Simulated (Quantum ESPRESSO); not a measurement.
# Simulated XPS, UPS and emission spectra of RbNO3, part 11 of 16

What would valence photoemission of RbNO3 look like, and what sets its shape?

Quantum ESPRESSO 7.5; DFT, PBEsol, plane waves, ultrasoft GBRV pseudopotentials, scalar-relativistic (the session's first sound run).

So far. Step 9 (With spin–orbit coupling: bands): On this path the gap is direct, 2.99 eV, with the valence top at T and the conduction bottom at T. Step 10 (With LDA: self-consistent run): At this level the gap is 2.93 eV on the k-mesh of the self-consistent run, which can miss the band edges.

## (12) Projected DOS and spectra

Level of this step: DFT, LDA, plane waves, ultrasoft GBRV pseudopotentials, scalar-relativistic (Quantum ESPRESSO).

projwfc.x splits the states by atom and shell, which the spectra need, since each shell has its own cross section.

projwfc.in

```
&projwfc
  prefix = 'pes'
  outdir = './tmp'
  filpdos = 'pes'
  ngauss = 0
  degauss = 0.00735
  DeltaE = 0.05
  Emin = -26.41
  Emax = 15.59
/
```

Run with:

```sh
OMP_NUM_THREADS=1 mpirun -n 4 projwfc.x -nk 4 -in projwfc.in > projwfc.out
```

Output:

```text
[banner, memory and clock lines left out]
Program PROJWFC v.7.5 starts

          URL

     ./tmp/pes.save/

     IMPORTANT: XC functional enforced from input :
     Exchange-correlation= PZ
                           (   1   1   0   0   0   0   0)
     Any further DFT definition will be discarded
     Please, verify this is what you really want

     G-vector sticks info

     Check: negative core charge=   -0.000002

     negative rho (up, down):  6.425E-02 0.000E+00

     Gaussian broadening (read from input): ngauss,degauss=   0    0.007350

     Calling projwave ....

  Problem Sizes
  natomwfc =           26
  nbnd     =           30
  nkstot   =          116
  npwx     =         2779
  nkb      =           65

     Atomic states used for projection
     (read from pseudopotential files):

     state #   1: atom   1 (Rb ), wfc  1 (l=0 m= 1)
     state #   2: atom   1 (Rb ), wfc  2 (l=1 m= 1)
     state #   3: atom   1 (Rb ), wfc  2 (l=1 m= 2)
     state #   4: atom   1 (Rb ), wfc  2 (l=1 m= 3)
     state #   5: atom   1 (Rb ), wfc  3 (l=0 m= 1)
     state #   6: atom   1 (Rb ), wfc  4 (l=2 m= 1)
     state #   7: atom   1 (Rb ), wfc  4 (l=2 m= 2)
     state #   8: atom   1 (Rb ), wfc  4 (l=2 m= 3)
     state #   9: atom   1 (Rb ), wfc  4 (l=2 m= 4)
     state #  10: atom   1 (Rb ), wfc  4 (l=2 m= 5)
     state #  11: atom   2 (O  ), wfc  1 (l=0 m= 1)
     state #  12: atom   2 (O  ), wfc  2 (l=1 m= 1)
     state #  13: atom   2 (O  ), wfc  2 (l=1 m= 2)
     state #  14: atom   2 (O  ), wfc  2 (l=1 m= 3)
     state #  15: atom   3 (O  ), wfc  1 (l=0 m= 1)
     state #  16: atom   3 (O  ), wfc  2 (l=1 m= 1)
     state #  17: atom   3 (O  ), wfc  2 (l=1 m= 2)
     state #  18: atom   3 (O  ), wfc  2 (l=1 m= 3)
     state #  19: atom   4 (O  ), wfc  1 (l=0 m= 1)
     state #  20: atom   4 (O  ), wfc  2 (l=1 m= 1)
     state #  21: atom   4 (O  ), wfc  2 (l=1 m= 2)
     state #  22: atom   4 (O  ), wfc  2 (l=1 m= 3)
     state #  23: atom   5 (N  ), wfc  1 (l=0 m= 1)
     state #  24: atom   5 (N  ), wfc  2 (l=1 m= 1)
     state #  25: atom   5 (N  ), wfc  2 (l=1 m= 2)
     state #  26: atom   5 (N  ), wfc  2 (l=1 m= 3)

 k =   0.0000000000  0.0000000000  0.0000000000
==== e(   1) =   -24.06288 eV ====
     psi = 0.391*[#  23]+0.117*[#  11]+0.117*[#  15]+0.117*[#  19]+0.065*[#   5]
          +0.051*[#  14]+0.038*[#  17]+0.038*[#  21]+0.028*[#   1]+0.013*[#  18]
          +0.013*[#  22]
    |psi|^2 = 0.990
==== e(   2) =   -23.17794 eV ====
     psi = 0.956*[#   1]+0.015*[#  23]+0.004*[#   6]+0.004*[#   5]+0.003*[#  11]
          +0.004*[#  14]+0.003*[#  15]+0.003*[#  19]+0.003*[#  17]+0.003*[#  21]

    |psi|^2 = 1.000
==== e(   3) =   -18.53512 eV ====
     psi = 0.194*[#  11]+0.194*[#  15]+0.194*[#  19]+0.173*[#  25]+0.173*[#  26]
          +0.017*[#  14]+0.013*[#  17]+0.013*[#  21]+0.006*[#  18]+0.006*[#  22]
          +0.002*[#  13]+0.002*[#   7]+0.002*[#   8]+0.001*[#   9]+0.001*[#  10]

    |psi|^2 = 0.991
==== e(   4) =   -18.53512 eV ====
     psi = 0.194*[#  11]+0.194*[#  15]+0.194*[#  19]+0.173*[#  25]+0.173*[#  26]
          +0.017*[#  14]+0.013*[#  17]+0.013*[#  21]+0.006*[#  18]+0.006*[#  22]
          +0.002*[#  13]+0.002*[#   7]+0.002*[#   8]+0.001*[#   9]+0.001*[#  10]

    |psi|^2 = 0.991
==== e(   5) =    -8.21121 eV ====
     psi = 0.128*[#  11]+0.128*[#  15]+0.128*[#  19]+0.108*[#  23]+0.108*[#  14]
          +0.087*[#   2]+0.086*[#   5]+0.081*[#  17]+0.081*[#  21]+0.027*[#  18]
          +0.027*[#  22]+0.003*[#   1]+0.002*[#  24]
    |psi|^2 = 0.995
==== e(   6) =    -7.31941 eV ====
     psi = 0.492*[#   3]+0.492*[#   4]+0.002*[#  13]+0.002*[#  18]+0.002*[#  22]
          +0.002*[#  14]+0.002*[#  17]+0.002*[#  21]
    |psi|^2 = 1.000
==== e(   7) =    -7.31941 eV ====
     psi = 0.492*[#   3]+0.492*[#   4]+0.002*[#  13]+0.002*[#  18]+0.002*[#  22]
          +0.002*[#  14]+0.002*[#  17]+0.002*[#  21]
    |psi|^2 = 1.000
==== e(   8) =    -7.24676 eV ====
     psi = 0.821*[#   2]+0.041*[#  24]+0.015*[#  23]+0.015*[#  12]+0.015*[#  16]
          +0.015*[#  20]+0.014*[#  11]+0.014*[#  15]+0.014*[#  19]+0.011*[#   5]
          +0.008*[#  14]+0.006*[#  17]+0.006*[#  21]+0.002*[#  18]+0.002*[#  22]

    |psi|^2 = 0.999
==== e(   9) =    -6.36412 eV ====
     psi = 0.559*[#  24]+0.114*[#  12]+0.114*[#  16]+0.114*[#  20]+0.089*[#   2]

    |psi|^2 = 0.992
==== e(  10) =    -5.83181 eV ====
     psi = 0.143*[#  14]+0.116*[#  17]+0.116*[#  21]+0.091*[#  11]+0.091*[#  15]
          +0.091*[#  19]+0.076*[#  25]+0.076*[#  26]+0.061*[#  18]+0.061*[#  22]
          +0.033*[#  13]+0.012*[#   7]+0.012*[#   8]+0.003*[#   9]+0.003*[#  10]

    |psi|^2 = 0.986
==== e(  11) =    -5.83181 eV ====
     psi = 0.143*[#  14]+0.116*[#  17]+0.116*[#  21]+0.091*[#  11]+0.091*[#  15]
          +0.091*[#  19]+0.076*[#  25]+0.076*[#  26]+0.061*[#  18]+0.061*[#  22]
          +0.033*[#  13]+0.012*[#   7]+0.012*[#   8]+0.003*[#   9]+0.003*[#  10]

    |psi|^2 = 0.986
==== e(  12) =    -0.75737 eV ====
     psi = 0.243*[#  13]+0.196*[#  18]+0.196*[#  22]+0.101*[#  17]+0.101*[#  21]
          +0.053*[#  14]+0.022*[#  12]+0.022*[#  16]+0.022*[#  20]+0.007*[#   7]
          +0.007*[#   8]+0.007*[#   3]+0.007*[#   4]+0.002*[#   9]+0.002*[#  10]

    |psi|^2 = 0.988
==== e(  13) =    -0.75737 eV ====
     psi = 0.243*[#  13]+0.196*[#  18]+0.196*[#  22]+0.101*[#  17]+0.101*[#  21]
          +0.053*[#  14]+0.022*[#  12]+0.022*[#  16]+0.022*[#  20]+0.007*[#   7]
[...]
|psi|^2 = 0.988
==== e(  14) =    -0.70999 eV ====
     psi = 0.295*[#  12]+0.295*[#  16]+0.295*[#  20]+0.019*[#  13]+0.016*[#   9]
[...]
+0.003*[#  14]+0.003*[#   7]+0.003*[#   8]
    |psi|^2 = 0.993
==== e(  15) =    -0.70999 eV ====
     psi = 0.295*[#  12]+0.295*[#  16]+0.295*[#  20]+0.019*[#  13]+0.016*[#   9]
[...]
+0.003*[#  14]+0.003*[#   7]+0.003*[#   8]
    |psi|^2 = 0.993
==== e(  16) =     1.13517 eV ====
     psi = 0.333*[#  13]+0.249*[#  18]+0.249*[#  22]+0.083*[#  17]+0.083*[#  21]

    |psi|^2 = 0.998
[...]
+0.002*[#   2]+0.002*[#   5]
[...]
+0.008*[#   1]+0.001*[#  14]
[...]
+0.002*[#  18]+0.002*[#  22]+0.002*[#  13]
[...]
+0.002*[#  18]+0.002*[#  22]+0.002*[#  13]
[...]
+0.007*[#  19]
[...]
+0.003*[#   5]+0.002*[#  18]+0.002*[#  22]
[...]
+0.001*[#  18]+0.001*[#  22]
[...]
+0.001*[#  18]+0.001*[#  22]
[...]
+0.015*[#   6]+0.007*[#  18]+0.007*[#  22]
[...]
+0.002*[#   3]+0.002*[#   4]
[...]
+0.001*[#  10]
[...]
+0.002*[#   7]+0.002*[#   8]+0.002*[#  14]
[...]
+0.013*[#   5]+0.001*[#   2]
[...]
+0.002*[#  22]
[...]
+0.002*[#  13]
[...]
+0.003*[#  14]+0.003*[#  17]+0.003*[#  21]
[...]
+0.002*[#  15]+0.002*[#  19]
[...]
+0.002*[#  18]+0.002*[#  22]+0.001*[#  13]
[...]
+0.001*[#  13]
[...]
+0.019*[#  13]+0.015*[#  11]+0.015*[#  15]+0.015*[#  19]
[...]
k =   0.0000000000 -0.1945684943  0.0915395785
[...]
+0.013*[#  22]
[...]
+0.002*[#   7]+0.002*[#   8]
[...]
+0.002*[#  13]+0.001*[#   1]
[...]
+0.052*[#   4]+0.024*[#  18]+0.024*[#  22]+0.002*[#   1]
[...]
+0.001*[#  10]+0.001*[#  23]
[...]
+0.002*[#  20]
[...]
+0.002*[#   9]+0.002*[#  10]
[...]
+0.001*[#   6]
[...]
+0.002*[#   9]+0.002*[#  10]
[...]
+0.004*[#   9]+0.004*[#  10]+0.003*[#   7]+0.003*[#   8]
[...]
+0.002*[#   5]
[...]
+0.001*[#  20]
[...]
+0.001*[#   1]+0.001*[#  24]
[...]
+0.001*[#  24]
[...]
+0.001*[#  13]
[...]
k =   0.0000000000 -0.2918527415  0.1373093678
[...]
+0.011*[#   1]
[...]
+0.002*[#   1]+0.002*[#  13]
[...]
+0.001*[#  16]+0.001*[#  20]
[...]
+0.001*[#  15]+0.001*[#  17]+0.001*[#  19]+0.001*[#  21]
[...]
+0.002*[#   9]+0.002*[#  10]
[...]
+0.001*[#   3]+0.001*[#   4]+0.001*[#  17]+0.001*[#  21]
[...]
+0.007*[#   9]+0.007*[#  10]+0.005*[#   7]+0.005*[#   8]
[...]
+0.002*[#   3]+0.002*[#   4]+0.002*[#   1]+0.001*[#   2]
[...]
k =   0.0000000000 -0.3891369886  0.1830791571
[...]
+0.004*[#  12]+0.004*[#  16]+0.004*[#  20]+0.002*[#  23]
[...]
+0.001*[#  26]+0.001*[#  13]+0.001*[#   7]+0.001*[#   8]
[...]
+0.010*[#   9]+0.010*[#  10]+0.006*[#   7]+0.006*[#   8]
[...]
+0.001*[#   1]+0.001*[#  24]+0.001*[#  25]+0.001*[#  26]
[...]
+0.009*[#  13]+0.003*[#   9]+0.003*[#  10]+0.001*[#   1]
[...]
k =   0.0000000000  0.4864212358 -0.2288489463
[...]
+0.042*[#  17]+0.042*[#  21]+0.014*[#  18]+0.014*[#  22]
[...]
+0.012*[#   9]+0.012*[#  10]+0.007*[#   7]+0.007*[#   8]
[...]
+0.001*[#  15]+0.001*[#  19]+0.001*[#  25]+0.001*[#  26]
[...]
k =  -0.0842506294 -0.0486421236  0.0915395785
[...]
k =  -0.0842506294 -0.1459263707  0.1373093678
[...]
k =  -0.0842506294 -0.2432106179  0.1830791571
[...]
k =  -0.0842506294 -0.3404948650  0.2288489463
[...]
k =  -0.0842506294  0.5350633593 -0.1830791571
[...]
+0.016*[# 
[... cut ...]
#   8]+0.109*[#   5]+0.024*[#   9]+0.024*[#  10]
[...]
k =   0.6740050353  0.3891369886 -0.3203885248
[...]
+0.001*[#  23]
[...]
+0.001*[#   8]
[...]
+0.002*[#  26]+0.001*[#   5]
[...]
+0.010*[#  10]+0.004*[#   6]+0.001*[#   7]+0.001*[#   8]
[...]
+0.003*[#   7]+0.003*[#   8]
[...]
+0.005*[#   4]+0.004*[#   2]
[...]
+0.002*[#   2]+0.002*[#  14]+0.001*[#   3]+0.001*[#   4]
[...]
+0.002*[#   7]+0.002*[#   8]+0.001*[#  14]
[...]
+0.001*[#   4]
[...]
+0.001*[#   3]+0.001*[#   4]+0.001*[#  25]+0.001*[#  26]
[...]
+0.005*[#  20]+0.004*[#  24]+0.003*[#  13]
[...]
+0.003*[#  24]+0.002*[#   1]
[...]
+0.002*[#  20]
[...]
+0.012*[#  18]+0.012*[#  22]+0.004*[#  13]
[...]
+0.001*[#  16]+0.001*[#  20]
[...]
+0.002*[#  11]+0.002*[#  15]+0.002*[#  19]+0.001*[#  13]
[...]
+0.004*[#  24]+0.003*[#   9]+0.003*[#  10]
[...]
+0.006*[#  10]+0.003*[#   7]+0.003*[#   8]+0.002*[#   1]
[...]
k =   0.6740050353  0.2918527415 -0.2746187356
[...]
+0.006*[#  18]+0.006*[#  22]+0.003*[#   6]+0.002*[#  13]
[...]
+0.001*[#   5]
[...]
+0.003*[#   8]
[...]
+0.003*[#  10]+0.002*[#  12]+0.002*[#  16]+0.002*[#  20]
[...]
+0.003*[#  26]
[...]
+0.001*[#   1]+0.001*[#  13]+0.001*[#  18]+0.001*[#  22]
[...]
+0.010*[#  10]+0.005*[#   6]+0.001*[#   5]
[...]
+0.004*[#   7]+0.004*[#   8]
[...]
+0.003*[#   7]+0.003*[#   8]+0.001*[#   6]
[...]
+0.004*[#   2]+0.003*[#  14]
[...]
|psi|^2 = 0.992
==== e(  16) =     1.07931 eV ====
     psi = 0.331*[#  13]+0.248*[#  18]+0.248*[#  22]+0.083*[#  17]+0.083*[#  21]
          +0.001*[#   9]+0.001*[#  10]
    |psi|^2 = 0.997
==== e(  17) =     4.33783 eV ====
     psi = 0.387*[#  24]+0.158*[#  12]+0.158*[#  16]+0.158*[#  20]+0.070*[#   6]
[...]
+0.001*[#   2]
    |psi|^2 = 0.988
==== e(  18) =     7.97840 eV ====
     psi = 0.604*[#   6]+0.060*[#   9]+0.060*[#  10]+0.026*[#  12]+0.026*[#  16]
[...]
|psi|^2 = 0.941
==== e(  19) =     8.90461 eV ====
     psi = 0.290*[#   9]+0.290*[#  10]+0.074*[#   6]+0.063*[#  23]+0.022*[#   7]
[...]
+0.004*[#  16]+0.004*[#  20]+0.001*[#  24]
    |psi|^2 = 0.921
==== e(  20) =     9.40212 eV ====
     psi = 0.184*[#   7]+0.184*[#   8]+0.090*[#  23]+0.089*[#   5]+0.057*[#   9]
[...]
+0.002*[#  13]+0.001*[#   3]+0.001*[#   4]+0.001*[#  25]+0.001*[#  26]

    |psi|^2 = 0.953
==== e(  21) =    10.23920 eV ====
     psi = 0.226*[#   5]+0.192*[#   9]+0.192*[#  10]+0.073*[#   7]+0.073*[#   8]
          +0.034*[#  23]+0.014*[#  14]+0.013*[#  11]+0.013*[#  15]+0.013*[#  19]
          +0.012*[#  17]+0.012*[#  21]+0.009*[#   6]+0.008*[#  18]+0.008*[#  22]
          +0.006*[#  13]+0.005*[#  12]+0.005*[#  16]+0.005*[#  20]+0.003*[#  25]
          +0.003*[#  26]+0.002*[#   1]+0.001*[#   3]+0.001*[#   4]+0.001*[#  24]

    |psi|^2 = 0.922
==== e(  22) =    10.51641 eV ====
     psi = 0.280*[#   5]+0.225*[#   9]+0.225*[#  10]+0.021*[#  23]+0.018*[#   6]
          +0.015*[#  14]+0.014*[#  25]+0.014*[#  26]+0.011*[#  17]+0.011*[#  21]
          +0.009*[#  11]+0.009*[#  15]+0.009*[#  19]+0.009*[#   7]+0.009*[#   8]
          +0.005*[#  18]+0.005*[#  22]+0.005*[#  12]+0.005*[#  16]+0.005*[#  20]
          +0.003*[#   1]+0.002*[#  24]+0.002*[#  13]
    |psi|^2 = 0.912
==== e(  23) =    11.25427 eV ====
     psi = 0.143*[#  23]+0.137*[#   7]+0.137*[#   8]+0.051*[#  14]+0.040*[#   6]
          +0.039*[#  17]+0.039*[#  21]+0.023*[#   5]+0.014*[#
```

The job ended after 1.9 s (4 MPI ranks of Arm Neoverse V1, shared host; 7.8 s of CPU time).

This step gave:

* gap from the DOS mesh: 2.928 eV
* share of occupied states in no projected shell: 0.0045 of the occupied states in the window

Side by side:

| quantity | this run | base run | difference |
| --- | --- | --- | --- |
| gap from the DOS mesh (eV) | 2.928 | 3.023 | -0.0950 |

The two runs differ clearly in the gap from the DOS mesh: 2.93 eV against 3.02 eV.

(Part 11 of 16 ends here.)

[Logs are printed without paths, hosts, clocks, repeated set-up lines and the standing remarks that a program may print on its own settings, such as how far it seeks lower states.]

[Hosts, paths, dates, database ids (printed as entryN), source tags and the programs' standing remarks are cut or masked in the printed files.]

[Maps of the electrostatic potential energy from the unnamed code leave out the sawtooth potential of an applied field or a dipole correction, so their vacuum need not be flat; work functions include it.]

[Peak lists hold at most the 14 tallest peaks of each spectrum; further lines can be left out.]
